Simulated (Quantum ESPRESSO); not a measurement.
# Li2O (Fm-3m): what a setting does to the phonons, part 2 of 5

Which settings are enough for the phonons of Li2O (Fm-3m)?

Quantum ESPRESSO 7.5; DFT LDA, scalar-relativistic, plane waves, PseudoDojo norm-conserving pseudopotentials.

So far. Step 2 (A probe with smearing): A gap of 4.8 eV opens on this mesh, so the crystal is taken as an insulator; the start stands at -6.4 GPa. Step 4 (Self-consistent run for the response): The cell stands at -0.032 GPa, close enough for phonons. The relaxed cell has a = 4.491 Å (conventional setting).

**5. Zone-centre response**

At q = 0 one unit cell holds all displacements; symmetry groups them into irreducible representations that are solved one by one. The response to a field gives ε∞ and the Born charges, which polar modes need.

Input file ph.in:

```
phonons
 &inputph
    prefix='x',
    outdir='./tmp',
    fildyn='g.dyn',
    tr2_ph=1.0d-18,
    epsil=.true.,
 /
0.000000000000 0.000000000000 0.000000000000
```

Command:

```console
$ OMP_NUM_THREADS=1 mpirun -n 4 ph.x -nk 4 -in ph.in > ph.out
```

What it wrote:

```text
[banners, grids, parts of the stress and lines that vanish by symmetry left out]
[banner, memory and clock lines left out]
Program PHONON v.7.5

     ./tmp/x.save/

     IMPORTANT: XC functional enforced from input :
     Exchange-correlation= PW
                           (   1   4   0   0   0   0   0)
     Any further DFT definition will be discarded
     Please, verify this is what you really want

     G-vector sticks info

     Reading collected, re-writing distributed wavefunctions in ./tmp/

     Number and degeneracy of irreps per q-point
       N         xq(1)         xq(2)         xq(3)   N irreps
       1   0.000000000   0.000000000   0.000000000       3
        3   3   3

     Calculation of q =    0.0000000   0.0000000   0.0000000

     phonons

     bravais-lattice index     =            2
     lattice parameter (alat)  =       8.4869  a.u.
     unit-cell volume          =     152.8247 (a.u.)^3
     number of atoms/cell      =            3
     number of atomic types    =            2
     kinetic-energy cut-off    =      84.0000  Ry
     charge density cut-off    =     336.0000  Ry
     convergence threshold     =      1.0E-18
     beta                      =       0.7000
     number of iterations used =            4
     Exchange-correlation= PW
                           (   1   4   0   0   0   0   0)

     celldm(1)=    8.48694  celldm(2)=    0.00000  celldm(3)=    0.00000
     celldm(4)=    0.00000  celldm(5)=    0.00000  celldm(6)=    0.00000

     crystal axes: (cart. coord. in units of alat)
               a(1) = ( -0.5000  0.0000  0.5000 )
               a(2) = (  0.0000  0.5000  0.5000 )
               a(3) = ( -0.5000  0.5000  0.0000 )

     reciprocal axes: (cart. coord. in units 2 pi/alat)
               b(1) = ( -1.0000 -1.0000  1.0000 )
               b(2) = (  1.0000  1.0000  1.0000 )
               b(3) = ( -1.0000  1.0000 -1.0000 )

     Atoms inside the unit cell:

     Cartesian axes

     site n.  atom      mass           positions (alat units)
        1  Li      6.9400   tau(    1) = (   -0.75000    0.75000    0.75000  )
        2  Li      6.9400   tau(    2) = (   -0.25000    0.25000    0.25000  )
        3  O      15.9990   tau(    3) = (    0.00000    0.00000    0.00000  )

     Computing dynamical matrix for
                    q = (   0.0000000   0.0000000   0.0000000 )

     49 Sym.Ops. (with q -> -q+G )

     G cutoff =  613.0302  (  16049 G-vectors)     FFT grid: ( 36, 36, 36)
     number of k points=    29
                       cart. coord. in units 2pi/alat
        k(    1) = (   0.0000000   0.0000000   0.0000000), wk =   0.0039062
        k(    2) = (  -0.1250000   0.1250000  -0.1250000), wk =   0.0312500
        k(    3) = (  -0.2500000   0.2500000  -0.2500000), wk =   0.0312500
        [... further k-points left out ...]

     PseudoPot. # 1 for Li read from file:
     ./pseudo/Li.upf
     Pseudo is Norm-conserving, Zval =  3.0
     Using radial grid of 1944 points,  4 beta functions with:
                l(1) =   0
                l(2) =   0
                l(3) =   1
                l(4) =   1

     PseudoPot. # 2 for O  read from file:
     ./pseudo/O.upf
     Pseudo is Norm-conserving + core correction, Zval =  6.0
     Using radial grid of  926 points,  5 beta functions with:
                l(1) =   0
                l(2) =   0
                l(3) =   1
                l(4) =   1
                l(5) =   2

     Mode symmetry, O_h (m-3m)  point group:

     Electric field:
     Dielectric constant
     Born effective charges as d Force / d E

     Atomic displacements:
     There are    3 irreducible representations

     Representation     1      3 modes -  To be done

     Representation     2      3 modes -  To be done

     Representation     3      3 modes -  To be done

     Alpha used in Ewald sum =   2.8000

     Electric Fields Calculation

      iter #   1   av.it.:   5.7
      thresh= 1.000E-02 alpha_mix =  0.700 |ddv_scf|^2 =  1.474E-08

      iter #   2   av.it.:  10.3
      thresh= 1.214E-05 alpha_mix =  0.700 |ddv_scf|^2 =  1.417E-10

      iter #   3   av.it.:  10.7
      thresh= 1.190E-06 alpha_mix =  0.700 |ddv_scf|^2 =  9.420E-12

      iter #   4   av.it.:  10.6
      thresh= 3.069E-07 alpha_mix =  0.700 |ddv_scf|^2 =  1.661E-13

      iter #   5   av.it.:  10.3
      thresh= 4.075E-08 alpha_mix =  0.700 |ddv_scf|^2 =  1.003E-16

      iter #   6   av.it.:  10.5
      thresh= 1.002E-09 alpha_mix =  0.700 |ddv_scf|^2 =  2.879E-19

     End of electric fields calculation

          Dielectric constant in cartesian axis

          (       2.896850575       0.000000000       0.000000000 )
          (       0.000000000       2.896850575      -0.000000000 )
          (       0.000000000      -0.000000000       2.896850575 )

          Effective charges (d Force / dE) in cartesian axis without acoustic sum rule applied (asr)

           atom    1  Li    Mean Z*:        0.88901
      Ex  (        0.88901       -0.00000       -0.00000 )
      Ey  (       -0.00000        0.88901        0.00000 )
      Ez  (       -0.00000        0.00000        0.88901 )
           atom    2  Li    Mean Z*:        0.88901
      Ex  (        0.88901       -0.00000        0.00000 )
      Ey  (       -0.00000        0.88901        0.00000 )
      Ez  (        0.00000        0.00000        0.88901 )
           atom    3  O     Mean Z*:       -1.77766
      Ex  (       -1.77766       -0.00000        0.00000 )
      Ey  (       -0.00000       -1.77766       -0.00000 )
      Ez  (        0.00000        0.00000       -1.77766 )

          Effective charges Sum: Mean:        0.00035
              0.00035       -0.00000       -0.00000
             -0.00000        0.00035        0.00000
             -0.00000        0.00000        0.00035

          Effective charges (d Force / dE) in cartesian axis with asr applied:
           atom    1  Li    Mean Z*:        0.88889
      E*x (        0.88889        0.00000       -0.00000 )
      E*y (        0.00000        0.88889        0.00000 )
      E*z (       -0.00000       -0.00000        0.88889 )
           atom    2  Li    Mean Z*:        0.88889
      E*x (        0.88889        0.00000        0.00000 )
      E*y (        0.00000        0.88889        0.00000 )
      E*z (        0.00000        0.00000        0.88889 )
           atom    3  O     Mean Z*:       -1.77778
      E*x (       -1.77778       -0.00000        0.00000 )
      E*y (       -0.00000       -1.77778       -0.00000 )
      E*z (        0.00000       -0.00000       -1.77778 )

     Representation #   1 modes #   1   2   3

     Self-consistent Calculation

      iter #   1   av.it.:   5.5
      thresh= 1.000E-02 alpha_mix =  0.700 |ddv_scf|^2 =  2.093E-07

      iter #   2   av.it.:  10.6
      thresh= 4.575E-05 alpha_mix =  0.700 |ddv_scf|^2 =  4.819E-09

      iter #   3   av.it.:  10.6
      thresh= 6.942E-06 alpha_mix =  0.700 |ddv_scf|^2 =  1.093E-11

      iter #   4   av.it.:  10.8
      thresh= 3.306E-07 alpha_mix =  0.700 |ddv_scf|^2 =  2.918E-14

      iter #   5   av.it.:  10.4
      thresh= 1.708E-08 alpha_mix =  0.700 |ddv_scf|^2 =  3.187E-16

      iter #   6   av.it.:  10.4
      thresh= 1.785E-09 alpha_mix =  0.700 |ddv_scf|^2 =  5.169E-18

      iter #   7   av.it.:  11.1
      thresh= 2.274E-10 alpha_mix =  0.700 |ddv_scf|^2 =  3.134E-21

     End of self-consistent calculation

     Convergence has been achieved

     Representation #   2 modes #   4   5   6

     Self-consistent Calculation

      iter #   1   av.it.:   6.7
      thresh= 1.000E-02 alpha_mix =  0.700 |ddv_scf|^2 =  1.035E-06

[...]
End of self-consistent calculation

     Convergence has been achieved

     Representation #   3 modes #   7   8   9

     Self-consistent Calculation

      iter #   1   av.it.:   5.2
      thresh= 1.000E-02 alpha_mix =  0.700 |ddv_scf|^2 =  1.216E-07

      iter #   2   av.it.:  10.7
      thresh= 3.488E-05 alpha_mix =  0.700 |ddv_scf|^2 =  4.119E-09

      iter #   3   av.it.:  10.9
      thresh= 6.418E-06 alpha_mix =  0.700 |ddv_scf|^2 =  1.406E-11

      iter #   4   av.it.:  11.4
      thresh= 3.749E-07 alpha_mix =  0.700 |ddv_scf|^2 =  3.228E-13

      iter #   5   av.it.:  10.9
      thresh= 5.682E-08 alpha_mix =  0.700 |ddv_scf|^2 =  2.436E-15

      iter #   6   av.it.:  11.1
      thresh= 4.936E-09 alpha_mix =  0.700 |ddv_scf|^2 =  6.962E-18

      iter #   7   av.it.:  11.3
      thresh= 2.638E-10 alpha_mix =  0.700 |ddv_scf|^2 =  3.987E-19

     End of self-consistent calculation

     Convergence has been achieved

     Number of q in the star =    1
     List of q in the star:
          1   0.000000000   0.000000000   0.000000000

          Dielectric constant in cartesian axis

          (       2.896850575       0.000000000       0.000000000 )
          (       0.000000000       2.896850575      -0.000000000 )
          (       0.000000000      -0.000000000       2.896850575 )

          Effective charges (d Force / dE) in cartesian axis without acoustic sum rule applied (asr)

           atom    1  Li    Mean Z*:        0.88901
      Ex  (        0.88901       -0.00000       -0.00000 )
      Ey  (       -0.00000        0.88901        0.00000 )
      Ez  (       -0.00000        0.00000        0.88901 )
           atom    2  Li    Mean Z*:        0.88901
      Ex  (        0.88901       -0.00000        0.00000 )
      Ey  (       -0.00000        0.88901        0.00000 )
      Ez  (        0.00000        0.00000        0.88901 )
           atom    3  O     Mean Z*:       -1.77766
      Ex  (       -1.77766       -0.00000        0.00000 )
      Ey  (       -0.00000       -1.77766       -0.00000 )
      Ez  (        0.00000        0.00000       -1.77766 )

          Effective charges Sum: Mean:        0.00035
              0.00035       -0.00000       -0.00000
             -0.00000        0.00035        0.00000
             -0.00000        0.00000        0.00035

          Effective charges (d Force / dE) in cartesian axis with asr applied:
           atom    1  Li    Mean Z*:        0.88889
      E*x (        0.88889        0.00000       -0.00000 )
      E*y (        0.00000        0.88889        0.00000 )
      E*z (       -0.00000       -0.00000        0.88889 )
           atom    2  Li    Mean Z*:        0.88889
      E*x (        0.88889        0.00000        0.00000 )
      E*y (        0.00000        0.88889        0.00000 )
      E*z (        0.00000        0.00000        0.88889 )
           atom    3  O     Mean Z*:       -1.77778
      E*x (       -1.77778       -0.00000        0.00000 )
      E*y (       -0.00000       -1.77778       -0.00000 )
      E*z (        0.00000       -0.00000       -1.77778 )

     Diagonalizing the dynamical matrix

     q = (    0.000000000   0.000000000   0.000000000 )

 **************************************************************************
     freq (    1) =       0.012366 [THz] =       0.412486 [cm-1]
     freq (    2) =       0.012366 [THz] =       0.412486 [cm-1]
     freq (    3) =       0.012366 [THz] =       0.412486 [cm-1]
     freq (    4) =      14.421218 [THz] =     481.040052 [cm-1]
     freq (    5) =      14.421218 [THz] =     481.040052 [cm-1]
     freq (    6) =      14.421218 [THz] =     481.040052 [cm-1]
     freq (    7) =      16.872694 [THz] =     562.812497 [cm-1]
     freq (    8) =      16.872694 [THz] =     562.812497 [cm-1]
     freq (    9) =      16.872694 [THz] =     562.812497 [cm-1]
 **************************************************************************

     Mode symmetry, O_h (m-3m)  point group:

     freq (   1-   3) =          0.4  [cm-1]   --> T_1u G_15  G_4- I
     freq (   4-   6) =        481.0  [cm-1]   --> T_1u G_15  G_4- I
     freq (   7-   9) =        562.8  [cm-1]   --> T_2g G_25' G_5+ R
```

It took 55 s on 4 MPI ranks of Arm Neoverse V1, shared host; 3.7 min of CPU time.

Numbers from this step:

```
miss of the charge sum rule                                       : 3.60e-4 e
largest acoustic frequency at the zone centre before the sum rule : 0.41 cm⁻¹
highest optical zone-centre mode (no LO-TO term)                  : 562.8 cm⁻¹
lowest optical zone-centre mode                                   : 481.0 cm⁻¹
mean high-frequency dielectric constant                           : 2.897
largest Born charge in size (third of the trace)                  : 1.778 e
```

Born charge (rows field, columns displacement), before the sum rule (e), principal values of the symmetric part by kind of site:

| atom | atoms with these values | low | middle | high | mean |
| --- | --- | --- | --- | --- | --- |
| Li1 | 2 | 0.89 | 0.89 | 0.89 | 0.89 |
| O3 | 1 | -1.78 | -1.78 | -1.78 | -1.78 |

In full for O3:

```
-1.78  0.00  0.00
 0.00 -1.78  0.00
 0.00  0.00 -1.78
```

High-frequency dielectric tensor:

```
2.90 0.00 0.00
0.00 2.90 0.00
0.00 0.00 2.90
```

The acoustic modes at Γ come out as far as 0.4 cm⁻¹ from zero, where they should vanish, a small numerical error; the Born charges miss their sum rule by 3.6e-4 e, which is good.

**6. Zone-centre analysis**

A rigid shift of the crystal must cost nothing, but grids and finite bases break this; the acoustic sum rule is imposed before the matrix is diagonalised again. With Born charges the intensities follow, and the static dielectric tensor.

Input file dynmat.in:

```
 &input
    fildyn='g.dyn',
    asr='simple',
    fileig='dynmat.eig',
    lperm=.true.,
 /
```

Command:

```console
$ dynmat.x -in dynmat.in > dynmat.out
```

What it wrote:

```text
[banner, memory and clock lines left out]
Program DYNMAT v.7.5

     Reading Dynamical Matrix from file g.dyn
     ...Force constants read
     ...epsilon and Z* read
     A direction for q was not specified:TO-LO splitting will be absent

     Polarizability (A^3 units)
     multiply by 0.612639 for Clausius-Mossotti correction
         3.418379    0.000000    0.000000
         0.000000    3.418379   -0.000000
         0.000000   -0.000000    3.418379

     IR activities are in (D/A)^2/amu units

# mode   [cm-1]    [THz]      IR
    1     -0.00   -0.0000    0.0000
    2      0.00    0.0000    0.0000
    3      0.00    0.0000    0.0000
    4    481.04   14.4211    9.8109
    5    481.04   14.4211    9.8109
    6    481.04   14.4211    9.8109
    7    562.80   16.8723    0.0000
    8    562.80   16.8723    0.0000
    9    562.80   16.8723    0.0000

Electronic dielectric permittivity tensor (relative, adimensional)
         2.896851    0.000000    0.000000
         0.000000    2.896851   -0.000000
         0.000000   -0.000000    2.896851

 ... with zone-center polar mode contributions
         6.889907    0.000000    0.000000
         0.000000    6.889907    0.000000
         0.000000    0.000000    6.889907

[end of the log left out, with the tail of the file of modes that dynmat.x writes under the same name]
```

It took 0.46 s on 1 thread.

Numbers from this step:

| Property | Result |
| --- | --- |
| mean static dielectric constant | 6.890 |

Unit eigenvectors of the mass-weighted matrix after the sum rule; no LO-TO term. Modes at Γ, with each element's share of the kinetic energy:

| mode | frequency (cm⁻¹) | symmetry | Li % | O % |
| --- | --- | --- | --- | --- |
| 1 | 0.0 | acoustic | 46 | 54 |
| 2 | 0.0 | acoustic | 46 | 54 |
| 3 | 0.0 | acoustic | 46 | 54 |
| 4 | 481.0 | T1u | 54 | 46 |
| 5 | 481.0 | T1u | 54 | 46 |
| 6 | 481.0 | T1u | 54 | 46 |
| 7 | 562.8 | T2g | 100 | 0 |
| 8 | 562.8 | T2g | 100 | 0 |
| 9 | 562.8 | T2g | 100 | 0 |

Displacements in mode 4 (481.0 cm⁻¹), the largest set to 1:
```
Li1  0.00  0.00 -1.00
Li2  0.00  0.00 -1.00
O3   0.00  0.00  0.87
```

Displacements in mode 8 (562.8 cm⁻¹), the largest set to 1:
```
Li1 -0.48 -0.37  1.00
Li2  0.48  0.37 -1.00
O3   0.00  0.00  0.00
```

Degenerate modes summed, no LO-TO term. Lines of the infrared spectrum (strongest = 100):

| position (cm⁻¹) | lines merged | label | IR intensity, relative |
| --- | --- | --- | --- |
| 481 | 3 | T1u | 100 |
| 563 | 3 | T2g | 0.0 |

Static dielectric tensor (ions relaxed, fixed cell):

```
6.89 0.00 0.00
0.00 6.89 0.00
0.00 0.00 6.89
```

The rule moves no optical mode by more than 0.1 cm⁻¹.

**7. The LO-TO splitting (1 0 0)**

A longitudinal polar mode sets up a macroscopic field that stiffens it; the term hangs on the direction from which q goes to zero.

Input file dynmat.in:

```
 &input
    fildyn='g.dyn',
    asr='simple',
    fileig='dynmat.eig',
    q(1)=1.0,
    q(2)=0.0,
    q(3)=0.0,
 /
```

Command:

```console
$ dynmat.x -in dynmat.in > dynmat.out
```

What it wrote:

```text
[banner, memory and clock lines left out]
Program DYNMAT v.7.5

     Reading Dynamical Matrix from file g.dyn
     ...Force constants read
     ...epsilon and Z* read

     Polarizability (A^3 units)
     multiply by 0.612639 for Clausius-Mossotti correction
         3.418379    0.000000    0.000000
         0.000000    3.418379   -0.000000
         0.000000   -0.000000    3.418379

     IR activities are in (D/A)^2/amu units

# mode   [cm-1]    [THz]      IR
    1     -0.00   -0.0000    0.0000
    2     -0.00   -0.0000    0.0000
    3     -0.00   -0.0000    0.0000
    4    481.04   14.4211    9.8109
    5    481.04   14.4211    9.8109
    6    562.80   16.8723    0.0000
    7    562.80   16.8723    0.0000
    8    562.80   16.8723    0.0000
    9    741.86   22.2404    9.8109

[end of the log left out, with the tail of the file of modes that dynmat.x writes under the same name]
```

The job ended after 0.46 s (1 thread).

This step gave:

- highest mode moved by the LO-TO term: 741.9 cm⁻¹

Zone-centre frequencies as printed; negative means imaginary. Modes:

| mode | frequency (cm⁻¹) |
| --- | --- |
| 1 | 0 |
| 2 | 0 |
| 3 | 0 |
| 4 | 481 |
| 5 | 481 |
| 6 | 562.8 |
| 7 | 562.8 |
| 8 | 562.8 |
| 9 | 741.9 |

The field moves one mode, from 481 to 742 cm⁻¹; the others stay.

**8. Ground state, k mesh 2×2×2**

The response is a sum over the zone, so the k mesh is scanned at a fixed cell.

Input file scf.in:

```
 &control
    calculation='scf',
    prefix='x',
    outdir='./tmp',
    pseudo_dir='./pseudo',
    tprnfor=.true.,
    tstress=.true.,
 /
 &system
    ibrav=2,
    celldm(1)=8.48694095,
    nat=3,
    ntyp=2,
    ecutwfc=84.0,
    occupations='fixed',
    nbnd=8,
 /
 &electrons
    conv_thr=1.0d-12,
    mixing_beta=0.7,
    electron_maxstep=100,
 /
ATOMIC_SPECIES
 Li      6.9400  Li.upf
 O      15.9990  O.upf
ATOMIC_POSITIONS crystal
 Li     0.750000000   0.750000000   0.750000000
 Li     0.250000000   0.250000000   0.250000000
 O      0.000000000   0.000000000   0.000000000
K_POINTS automatic
 2 2 2 0 0 0
```

Command:

```console
$ OMP_NUM_THREADS=1 mpirun -n 4 pw.x -nk 2 -in scf.in > scf.out
```

What it wrote:

```text
[banners, grids, parts of the stress and lines that vanish by symmetry left out]
[banner, memory and clock lines left out]
Program PWSCF v.7.5

[...]
kinetic-energy cutoff     =      84.0000  Ry
     charge density cutoff     =     336.0000  Ry
     scf convergence threshold =      1.0E-12
[...]
Exchange-correlation= SLA  PW   NOGX NOGC
                           (   1   4   0   0   0   0   0)
[...]
48 Sym. Ops., with inversion, found
[...]
number of k points=     3
[...]
End of self-consistent calculation
[...]
highest occupied, lowest unoccupied level (ev):     3.3316    8.0453
!    total energy              =     -61.72130162 Ry
[...]
convergence has been achieved in  11 iterations
[...]
atom    1 type  1   force =    -0.00000000    0.00000000   -0.00000000
     atom    2 type  1   force =     0.00000000   -0.00000000    0.00000000
     atom    3 type  2   force =     0.00000000    0.00000000    0.00000000
     Total force =     0.000000     Total SCF correction =     0.000000
[...]
total   stress  (Ry/bohr**3)                   (kbar)     P=       31.72
[...]
XML data file, charge density, pseudopotentials, collected wavefunctions
```

Run time: 1.2 s. Hardware: 4 MPI ranks.

(Part 2 of 5 ends here.)

[Host names and launcher messages were left out of these logs when they were recorded.]

[Logs are printed without paths, hosts, clocks, repeated set-up lines and the standing remarks that a program may print on its own settings, such as how far it seeks lower states.]

[Hosts, paths, dates, database ids (printed as entryN), source tags and the programs' standing remarks are cut or masked in the printed files.]
